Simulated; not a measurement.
# Optical spectrum of Rb2H2SO (model structure), level by level

Settings are changed, step by step, from a base run on Rb2H2SO (model structure). The cell was made here by substitution or stacking, whether or not such a phase is known. It was built so: 1 of the 2 S atoms of the cell replaced by O in the P2_1/m structure of RbHS.

Program: an electronic-structure code. Level of theory: DFT, PBE, plane-wave PAW, default files, scalar-relativistic, independent-particle optical response without local fields. Results are calculated unless marked as measured.

This is a report of a sequence of runs, with most program output left out.

## 1. Starting point

The structure is monoclinic, space group Pm (No. 6). The conventional cell has a = 4.359 Å, b = 4.892 Å, c = 6.560 Å, α = 90.00°, β = 101.59°, γ = 90.00°. Nearest to Rb lie 3 H at 2.94 Å and 2 O at 3.24 to 3.32 Å and 4 S at 3.25 to 3.31 Å. Nearest to Rb lie 3 H at 2.94 Å and 2 S at 3.24 to 3.32 Å and 4 O at 3.25 to 3.31 Å. Nearest to S lie 3 H at 1.28 to 3.34 Å and 6 Rb at 3.24 to 3.32 Å. Nearest to O lie 3 H at 1.28 to 3.34 Å and 6 Rb at 3.24 to 3.32 Å. H has 1 O at 1.28 Å and 2 H at 2.83 Å and 3 Rb at 2.94 Å nearest. H has 1 S at 1.28 Å and 2 H at 2.83 Å and 3 Rb at 2.94 Å nearest. 1 of the 2 S atoms of the cell replaced by O in the P2_1/m structure of RbHS. Farther neighbours and most contacts between anions are not listed.

## 2. Relaxation

Spectra hang on bond lengths, so the cell is first brought to its minimum.

This step: DFT, PBE, plane-wave PAW, default files, scalar-relativistic, relaxation.

File input.yaml:

```yaml
crystal:
  lattice:
    - [4.35860149, 0.0, 0.0]
    - [0.0, 4.89158131, 0.0]
    - [-1.31776073, 0.0, 6.42598498]
  atoms:
    - { symbol: Rb, position: [0.76906979, 0.75, 0.23841733] }
    - { symbol: Rb, position: [0.23093021, 0.25, 0.76158267] }
    - { symbol: S, position: [0.26510864, 0.25, 0.25988824] }
    - { symbol: O, position: [0.73489136, 0.75, 0.74011176] }
    - { symbol: H, position: [0.47894254, 0.75, 0.605535] }
    - { symbol: H, position: [0.52105746, 0.25, 0.394465] }
kpoints:
  mp_grid: { grid: [5, 5, 4] }
scf:
  occupations: { method: fermi_dirac, width: 0.05 }
hamiltonian:
  xc: pbe
  pseudopotentials: { kind: paw }
output:
  forces: true
  stress: true
relax:
  f_tol: 0.02
  max_steps: 50
  cell: {}
```

The run is started by

```console
$ dft run input.yaml --threads 2 --pin off --max-ram 5120MiB --backend cpu --events-out ev --progress --plain --runs-dir out
```

It took 84 s on 2 threads of Intel Xeon Platinum 8488C (Sapphire Rapids), shared host; peak memory 0.46 GiB; 2.7 min of CPU time.

Step by step (22 of 29):

| step | energy less that of the first step (eV) | largest force component (eV/Å) | pressure (GPa) | volume (Å³) |
| --- | --- | --- | --- | --- |
| 1 | 0.0000 | 3.9713 | -0.98 | 137.00 |
| 2 | -1.1056 | 2.3232 | -0.74 | 139.21 |
| 4 | -1.2690 | 1.5633 | -0.45 | 138.11 |
| 5 | -1.3561 | 0.5588 | 0.27 | 137.70 |
| 6 | -1.4003 | 0.3921 | 0.18 | 139.35 |
| 8 | -1.4226 | 0.5047 | 0.34 | 140.72 |
| 9 | -1.4314 | 0.2708 | 0.05 | 143.18 |
| 10 | -1.4356 | 0.0638 | 0.03 | 143.43 |
| 12 | -1.4344 | 0.2069 | -0.14 | 144.31 |
| 13 | -1.4359 | 0.0220 | 0.02 | 143.54 |
| 14 | -1.4361 | 0.0614 | 0.03 | 143.44 |
| 16 | -1.4364 | 0.0082 | -0.02 | 143.41 |
| 17 | -1.4367 | 0.0967 | -0.03 | 143.05 |
| 18 | -1.4368 | 0.0366 | -0.02 | 143.04 |
| 20 | -1.4370 | 0.0305 | -0.01 | 142.85 |
| 21 | -1.4370 | 0.0039 | 0.00 | 142.87 |
| 22* | -1.4471 | 0.0114 | 0.10 | 142.87 |
| 24 | -1.4483 | 0.0628 | -0.03 | 143.96 |
| 25 | -1.4491 | 0.0030 | 0.01 | 143.94 |
| 26 | -1.4491 | 0.0494 | 0.00 | 144.13 |
| 28 | -1.4491 | 0.0063 | 0.00 | 144.22 |
| 29* | -1.4504 | 0.0047 | 0.00 | 144.22 |

Relaxation steps marked * repeat the geometry before them on a plane-wave basis chosen anew for their cell, so energy and pressure can jump there. Other such steps can lie between the rows shown. Relaxation steps 3, 7, 12, 15 were tried and not accepted.

Forces are held to the 2 operations that the run works with; a distortion that breaks them can't arise in this run.

| cell as run | before | after | change |
| --- | --- | --- | --- |
| a (Å) | 4.359 | 4.376 | +0.4 % |
| b (Å) | 4.892 | 4.659 | -4.8 % |
| c (Å) | 6.560 | 7.167 | +9.3 % |
| β (°) | 101.59 | 99.28 | -2.3 % |
| volume (Å³/atom) | 22.83 | 24.04 | +5.3 % |

The atoms that moved most (Å, as changes of fractional coordinates times the final cell):

| atom | dx | dy | dz | length |
| --- | --- | --- | --- | --- |
| Rb1 | -0.015 | 0.000 | -0.625 | 0.625 |
| H5 | 0.509 | 0.000 | 0.277 | 0.580 |
| O4 | -0.232 | 0.000 | 0.261 | 0.349 |
| Rb2 | -0.341 | 0.000 | -0.069 | 0.348 |
| S3 | -0.030 | 0.000 | 0.160 | 0.163 |
| H6 | 0.109 | 0.000 | -0.004 | 0.109 |

Final coordinates:

```xyz
6
Lattice="4.3758 0.0000 0.0543 0.0000 4.6590 0.0000 -1.2430 0.0000 7.0587" Properties=species:S:1:pos:R:3 pbc="T T T"
Rb    3.0539    3.4943    1.0997
Rb   -0.2775    1.1648    5.3192
S     0.8073    1.1648    2.0089
O     2.0636    3.4943    5.5251
H     1.8526    3.4943    4.5772
H     1.8987    1.1648    2.8088
```

The relaxation ends with a largest force component of 0.0047 eV/Å and a pressure of 0.00 GPa.

## 3. Spectrum

The spectrum is a sum over vertical transitions between filled and empty bands at the fixed density, so many empty bands are needed.

This step: DFT, PBE, plane-wave PAW, default files, scalar-relativistic, independent-particle optical response without local fields.

File input.yaml:

```yaml
crystal:
  lattice:
    - [4.3758404219, 0.0, 0.0542500278]
    - [0.0, 4.6590477411, 0.0]
    - [-1.2429906284, 0.0, 7.0586970105]
  atoms:
    - { symbol: Rb, position: [0.7405335979, 0.75, 0.1501050709] }
    - { symbol: Rb, position: [0.1503171524, 0.25, 0.7524112427] }
    - { symbol: S, position: [0.2647563218, 0.25, 0.2825680424] }
    - { symbol: O, position: [0.6924222762, 0.75, 0.7774106126] }
    - { symbol: H, position: [0.6062341948, 0.75, 0.643783667] }
    - { symbol: H, position: [0.5457364568, 0.25, 0.3937213644] }
kpoints:
  mp_grid: { grid: [5, 5, 3] }
scf:
  occupations: { method: fixed }
hamiltonian:
  xc: pbe
  pseudopotentials: { kind: paw }
output:
  optics:
    e_range: [0, 20]
    de: 0.05
    sigma: 0.1
    nscf_kmesh: { grid: [6, 6, 4] }
    bands: auto
```

The job ended after 1.8 min (2 threads; peak memory 1.6 GiB; 3.6 min of CPU time).

This step gave:

* electronic dielectric constant ε∞, mean over x, y and z (by symmetry where fewer were run): 2.775
* absorption onset, first axis (α over 10⁴ cm⁻¹, or the direct gap if that lies higher): 3.069 eV
* main peak of Im epsilon, first axis: 8.537 eV
* photocurrent from vertical transitions in a film 500 nm thick on a perfect mirror (two passes), AM1.5G, no front reflection, all carriers collected: 1.945 mA/cm²
* least direct gap on the mesh: 2.908 eV
* bands summed: 81
* spectra valid up to: 30.20 eV
* program's estimate of the k-sum error in Im epsilon: 0.12 %
* electrons in the f-sum: 26.18

The Im ε has structure finer than the step of the table below, so its rows give means over 0.5 eV, whole bins alone (the curve runs from 0 to 20 eV). Peaks (eV: height): E ∥ x 5.15: 2.87, 8.55: 4.48, 15.40: 2.19, 18.10: 1.94; E ∥ y 5.40: 2.33, 6.30: 2.90, 9.65: 2.12, 15.45: 1.83, 18.80: 2.27, 19.75: 2.04; E ∥ z 6.35: 2.96, 8.50: 3.52, 15.35: 2.17, 16.70: 1.85, 17.85: 1.88.

Im ε against photon energy; means over each step:

| photon energy (eV) | E ∥ x | E ∥ y | E ∥ z |
| --- | --- | --- | --- |
| 2.5 | 3.4e-5 | 6.9e-6 | 0 |
| 3.0 | 0.0849 | 0.205 | 0.0107 |
| 3.5 | 0.394 | 0.612 | 0.236 |
| 4.0 | 0.581 | 0.697 | 0.410 |
| 4.5 | 1.06 | 1.00 | 0.594 |
| 5.0 | 2.29 | 1.44 | 0.914 |
| 5.5 | 1.60 | 2.21 | 1.27 |
| 6.0 | 1.30 | 2.20 | 2.71 |
| 6.5 | 1.24 | 2.46 | 2.46 |
| 7.0 | 1.49 | 1.13 | 1.72 |
| 7.5 | 2.39 | 1.29 | 2.07 |
| 8.0 | 2.86 | 1.74 | 2.55 |
| 8.5 | 4.05 | 1.91 | 3.15 |
| 9.0 | 2.82 | 1.90 | 2.77 |
| 9.5 | 2.00 | 2.01 | 1.30 |
| 10.0 | 1.51 | 1.41 | 1.23 |
| 10.5 | 0.946 | 1.17 | 1.25 |
| 11.0 | 1.20 | 1.16 | 0.958 |
| 11.5 | 0.961 | 1.04 | 0.884 |
| 12.0 | 0.807 | 1.15 | 0.820 |
| 12.5 | 0.936 | 1.03 | 0.962 |
| 13.0 | 0.711 | 0.989 | 1.09 |
| 13.5 | 0.621 | 1.08 | 1.16 |
| 14.0 | 0.892 | 1.12 | 1.27 |
| 14.5 | 0.805 | 0.990 | 1.49 |
| 15.0 | 1.23 | 0.986 | 1.68 |
| 15.5 | 1.71 | 1.54 | 1.89 |
| 16.0 | 0.908 | 0.926 | 1.17 |
| 16.5 | 1.30 | 1.36 | 1.61 |
| 17.0 | 1.60 | 1.53 | 1.50 |
| 17.5 | 1.58 | 1.48 | 1.52 |
| 18.0 | 1.84 | 1.79 | 1.73 |
| 18.5 | 1.81 | 1.91 | 1.63 |
| 19.0 | 1.64 | 2.11 | 1.68 |
| 19.5 | 1.40 | 1.82 | 1.69 |

## 4. Functional revpbe

Against step 3, at the same geometry, the functional changes.

This step: DFT, revPBE, plane-wave PAW, default files, scalar-relativistic, independent-particle optical response without local fields.

input.yaml: that of step 3 with these lines changed.

```diff
@@ -17,3 +17,3 @@
 hamiltonian:
-  xc: pbe
+  xc: revpbe
   pseudopotentials: { kind: paw }
```

Total energies of two functionals don't compare.

The job ended after 85 s (2 threads; peak memory 1.6 GiB).

This step gave:

| Property | Result |
| --- | --- |
| electronic dielectric constant ε∞, mean over x, y and z (by symmetry where fewer were run) | 2.690 |
| absorption onset, first axis (α over 10⁴ cm⁻¹, or the direct gap if that lies higher) | 3.304 eV |
| main peak of Im epsilon, first axis | 8.699 eV |
| photocurrent from vertical transitions in a film 500 nm thick on a perfect mirror (two passes), AM1.5G, no front reflection, all carriers collected | 0.9979 mA/cm² |
| least direct gap on the mesh | 3.132 eV |
| spectra valid up to | 30.33 eV |
| program's estimate of the k-sum error in Im epsilon | 0.11 % |
| electrons in the f-sum | 26.21 |

The Im ε, E ∥ x has structure finer than the step of the table below, so its rows give means over 0.5 eV, whole bins alone (the curve runs from 0 to 20 eV). Peaks (eV: height): base run 5.15: 2.87, 8.55: 4.48, 15.40: 2.19, 18.10: 1.94; functional revpbe 5.30: 2.69, 8.70: 4.60, 15.70: 2.25, 18.30: 1.98.

The runs together, line E ∥ x. Im ε, E ∥ x against photon energy; means over each step:

| photon energy (eV) | base run | functional revpbe |
| --- | --- | --- |
| 2.5 | 3.4e-5 | 0 |
| 3.0 | 0.0849 | 0.0175 |
| 3.5 | 0.394 | 0.210 |
| 4.0 | 0.581 | 0.477 |
| 4.5 | 1.06 | 0.744 |
| 5.0 | 2.29 | 1.78 |
| 5.5 | 1.60 | 1.89 |
| 6.0 | 1.30 | 1.07 |
| 6.5 | 1.24 | 1.30 |
| 7.0 | 1.49 | 1.31 |
| 7.5 | 2.39 | 2.18 |
| 8.0 | 2.86 | 2.77 |
| 8.5 | 4.05 | 3.79 |
| 9.0 | 2.82 | 3.54 |
| 9.5 | 2.00 | 2.01 |
| 10.0 | 1.51 | 1.54 |
| 10.5 | 0.946 | 0.952 |
| 11.0 | 1.20 | 1.12 |
| 11.5 | 0.961 | 1.03 |
| 12.0 | 0.807 | 0.788 |
| 12.5 | 0.936 | 0.898 |
| 13.0 | 0.711 | 0.748 |
| 13.5 | 0.621 | 0.579 |
| 14.0 | 0.892 | 0.725 |
| 14.5 | 0.805 | 0.808 |
| 15.0 | 1.23 | 0.845 |
| 15.5 | 1.71 | 1.63 |
| 16.0 | 0.908 | 1.24 |
| 16.5 | 1.30 | 1.10 |
| 17.0 | 1.60 | 1.65 |
| 17.5 | 1.58 | 1.65 |
| 18.0 | 1.84 | 1.73 |
| 18.5 | 1.81 | 1.90 |
| 19.0 | 1.64 | 1.78 |
| 19.5 | 1.40 | 1.58 |

ε∞ goes from 2.77 to 2.69, the least direct gap goes from 2.91 to 3.13 eV, the onset goes from 3.07 to 3.30 eV and the main peak goes from 8.54 to 8.70 eV, in 77 % of the base run's time.

## 5. Denser mesh, 8×8×6

A change of the response mesh tests the sum over the zone.

This step: DFT, PBE, plane-wave PAW, default files, scalar-relativistic, independent-particle optical response without local fields.

input.yaml: that of step 4 with these lines changed.

```diff
@@ -17,3 +17,3 @@
 hamiltonian:
-  xc: revpbe
+  xc: pbe
   pseudopotentials: { kind: paw }
@@ -24,3 +24,3 @@
     sigma: 0.1
-    nscf_kmesh: { grid: [6, 6, 4] }
+    nscf_kmesh: { grid: [8, 8, 6] }
     bands: auto
```

Elapsed: 3.4 min, on 2 threads; peak memory 2.6 GiB; 5.7 min of CPU time.

Read-outs, printed or worked out from the files:

- electronic dielectric constant ε∞, mean over x, y and z (by symmetry where fewer were run): 2.775
- absorption onset, first axis (α over 10⁴ cm⁻¹, or the direct gap if that lies higher): 3.069 eV
- main peak of Im epsilon, first axis: 8.538 eV
- photocurrent from vertical transitions in a film 500 nm thick on a perfect mirror (two passes), AM1.5G, no front reflection, all carriers collected: 1.945 mA/cm²
- least direct gap on the mesh: 2.908 eV
- spectra valid up to: 30.14 eV
- program's estimate of the k-sum error in Im epsilon: 0.05 %
- electrons in the f-sum: 26.18

The Im ε, E ∥ x has structure finer than the step of the table below, so its rows give means over 0.5 eV, whole bins alone (the curve runs from 0 to 20 eV). Peaks (eV: height): base run 5.15: 2.87, 8.55: 4.48, 15.40: 2.19, 18.10: 1.94; denser mesh, 8×8×6 5.15: 2.87, 8.55: 4.48, 15.40: 2.19, 18.10: 1.94.

The runs together, line E ∥ x. Im ε, E ∥ x against photon energy; means over each step:

| photon energy (eV) | base run | denser mesh, 8×8×6 |
| --- | --- | --- |
| 2.5 | 3.4e-5 | 3.5e-5 |
| 3.0 | 0.0849 | 0.0849 |
| 3.5 | 0.394 | 0.394 |
| 4.0 | 0.581 | 0.581 |
| 4.5 | 1.06 | 1.06 |
| 5.0 | 2.29 | 2.29 |
| 5.5 | 1.60 | 1.60 |
| 6.0 | 1.30 | 1.30 |
| 6.5 | 1.24 | 1.24 |
| 7.0 | 1.49 | 1.49 |
| 7.5 | 2.39 | 2.39 |
| 8.0 | 2.86 | 2.86 |
| 8.5 | 4.05 | 4.05 |
| 9.0 | 2.82 | 2.82 |
| 9.5 | 2.00 | 2.00 |
| 10.0 | 1.51 | 1.51 |
| 10.5 | 0.946 | 0.945 |
| 11.0 | 1.20 | 1.20 |
| 11.5 | 0.961 | 0.960 |
| 12.0 | 0.807 | 0.806 |
| 12.5 | 0.936 | 0.937 |
| 13.0 | 0.711 | 0.711 |
| 13.5 | 0.621 | 0.621 |
| 14.0 | 0.892 | 0.892 |
| 14.5 | 0.805 | 0.805 |
| 15.0 | 1.23 | 1.23 |
| 15.5 | 1.71 | 1.71 |
| 16.0 | 0.908 | 0.908 |
| 16.5 | 1.30 | 1.30 |
| 17.0 | 1.60 | 1.60 |
| 17.5 | 1.58 | 1.58 |
| 18.0 | 1.84 | 1.84 |
| 18.5 | 1.81 | 1.81 |
| 19.0 | 1.64 | 1.64 |
| 19.5 | 1.40 | 1.40 |

ε∞ stays at 2.77, the least direct gap stays at 2.91 eV, the onset stays at 3.07 eV and the main peak stays at 8.54 eV, at 1.9 times the base run's time.

## 6. Bands for a narrow window

The geometry of step 3 again, with the band count changed.

How many empty bands does the window need?

input.yaml: that of step 5 with these lines changed.

```diff
@@ -24,3 +24,3 @@
     sigma: 0.1
-    nscf_kmesh: { grid: [8, 8, 6] }
-    bands: auto
+    nscf_kmesh: { grid: [6, 6, 4] }
+    bands: { spectra_wanted_up_to: 8 }
```

Elapsed: 48 s, on 2 threads; peak memory 1 GiB.

Numbers from this step:

- electronic dielectric constant ε∞, mean over x, y and z (by symmetry where fewer were run): 2.774
- main peak of Im epsilon, first axis: 8.537 eV
- bands summed: 37
- spectra valid up to: 12.83 eV
- program's estimate of the k-sum error in Im epsilon: 0.15 %
- electrons in the f-sum: 20.67

The runs together, line E ∥ x. Im ε, E ∥ x against photon energy; read off at these points:

| photon energy (eV) | base run | bands for a narrow window |
| --- | --- | --- |
| 2.50 | 0 | 0 |
| 3.00 | 0.0873 | 0.0872 |
| 3.50 | 0.416 | 0.416 |
| 4.00 | 0.586 | 0.586 |
| 4.50 | 1.01 | 1.01 |
| 5.00 | 2.37 | 2.37 |
| 5.15 | 2.87 | 2.87 |
| 5.50 | 1.39 | 1.39 |
| 6.00 | 1.25 | 1.25 |
| 6.50 | 1.22 | 1.22 |
| 7.00 | 1.35 | 1.35 |
| 7.50 | 2.26 | 2.26 |
| 8.00 | 2.80 | 2.80 |
| 8.50 | 4.45 | 4.44 |
| 9.00 | 2.63 | 2.63 |
| 9.50 | 2.05 | - |
| 10.00 | 1.47 | - |
| 10.50 | 0.938 | - |
| 11.00 | 1.22 | - |
| 11.50 | 0.888 | - |
| 12.00 | 0.787 | - |
| 12.50 | 0.993 | - |
| 13.00 | 0.675 | - |
| 13.50 | 0.600 | - |
| 14.00 | 0.925 | - |
| 14.50 | 0.752 | - |
| 15.00 | 1.32 | - |
| 15.40 | 2.19 | - |
| 15.50 | 1.93 | - |
| 16.00 | 0.767 | - |
| 16.50 | 1.17 | - |
| 17.00 | 1.51 | - |
| 17.50 | 1.55 | - |
| 18.00 | 1.90 | - |
| 18.10 | 1.94 | - |
| 18.50 | 1.75 | - |
| 19.00 | 1.57 | - |
| 19.50 | 1.43 | - |
| 20.00 | 1.18 | - |

ε∞ stays at 2.77, the least direct gap stays at 2.91 eV and the onset stays at 3.07 eV, in 43 % of the base run's time. ε∞ holds because the program estimates the missing bands; the summed bands alone give 2.66 against 2.76.

## 7. One more variant

In this try the input is made faulty on purpose, to show what that does.

input.yaml: that of step 6 with these lines changed.

```diff
@@ -16,2 +16,3 @@
   occupations: { method: fixed }
+  max_iter: 60
 hamiltonian:
@@ -25,2 +26,3 @@
     nscf_kmesh: { grid: [6, 6, 4] }
-    bands: { spectra_wanted_up_to: 8 }
+    bands: auto
+    scheme: voigt
```

Elapsed: 0.03 s, on 2 threads; peak memory 0.03 GiB.

The run ended with an error.

The program's message: “Error: YAML parse error: error: line 28 column 5: unknown variant `voigt`, expected one of fermi_dirac, gaussian, methfessel_paxton”

The change that led to it: output.optics.scheme = "voigt".

The base run's input doesn't have this fault.

## 8. The ladder

Missteps, static runs and runs along another axis are left out of this table.

Times are for 2 threads of Intel Xeon Platinum 8488C (Sapphire Rapids), shared host. The runs compared:

| no. | run | electronic dielectric constant ε∞, mean over x, y and z (by symmetry where fewer were run) | least direct gap on the mesh (eV) | absorption onset, first axis (α over 10⁴ cm⁻¹, or the direct gap if that lies higher) (eV) | time | memory (GiB) |
| --- | --- | --- | --- | --- | --- | --- |
| 1 | spectrum | 2.775 | 2.908 | 3.069 | 1.8 min | 1.6 |
| 2 | functional revpbe | 2.690 | 3.132 | 3.304 | 85 s | 1.6 |
| 3 | denser mesh, 8×8×6 | 2.775 | 2.908 | 3.069 | 3.4 min | 2.6 |
| 4 | bands for a narrow window | 2.774 | 2.908 | 3.069 | 48 s | 1.0 |

## 9. Outcome

| Item | Value |
| --- | --- |
| electronic dielectric constant ε∞, mean over x, y and z (by symmetry where fewer were run) (independent particles) | 2.77 |
| absorption onset, first axis (α over 10⁴ cm⁻¹, or the direct gap if that lies higher) | 3.07 eV |
| main peak of Im epsilon, first axis | 8.54 eV |
| photocurrent from vertical transitions in a film 500 nm thick on a perfect mirror (two passes), AM1.5G, no front reflection, all carriers collected | 1.94 mA/cm² |

In words: ε∞, missteps apart, moves most in “functional revpbe” (-3 %). It changes by under 1 % in “bands for a narrow window” and “denser mesh, 8×8×6”. The absorption coefficient passes 10⁴ cm⁻¹ at 3.07 eV, inside the visible range. Across the runs of step 8 the electronic dielectric constant ε∞, mean over x, y and z (by symmetry where fewer were run) runs from 2.69 (functional revpbe) to 2.77 (denser mesh, 8×8×6), while the wall time spans a factor of 4.3. Excitons and phonon-assisted transitions are missing, and so are local fields; PBE gaps are as a rule too small, which pulls the onset down and ε∞ up. In the base run ε includes the program's bounded estimate of what the bands above those summed add.

[Logs are printed without paths, hosts, clocks, repeated set-up lines and the standing remarks that a program may print on its own settings, such as how far it seeks lower states.]

[Hosts, paths, dates, database ids (printed as entryN), source tags and the programs' standing remarks are cut or masked in the printed files.]
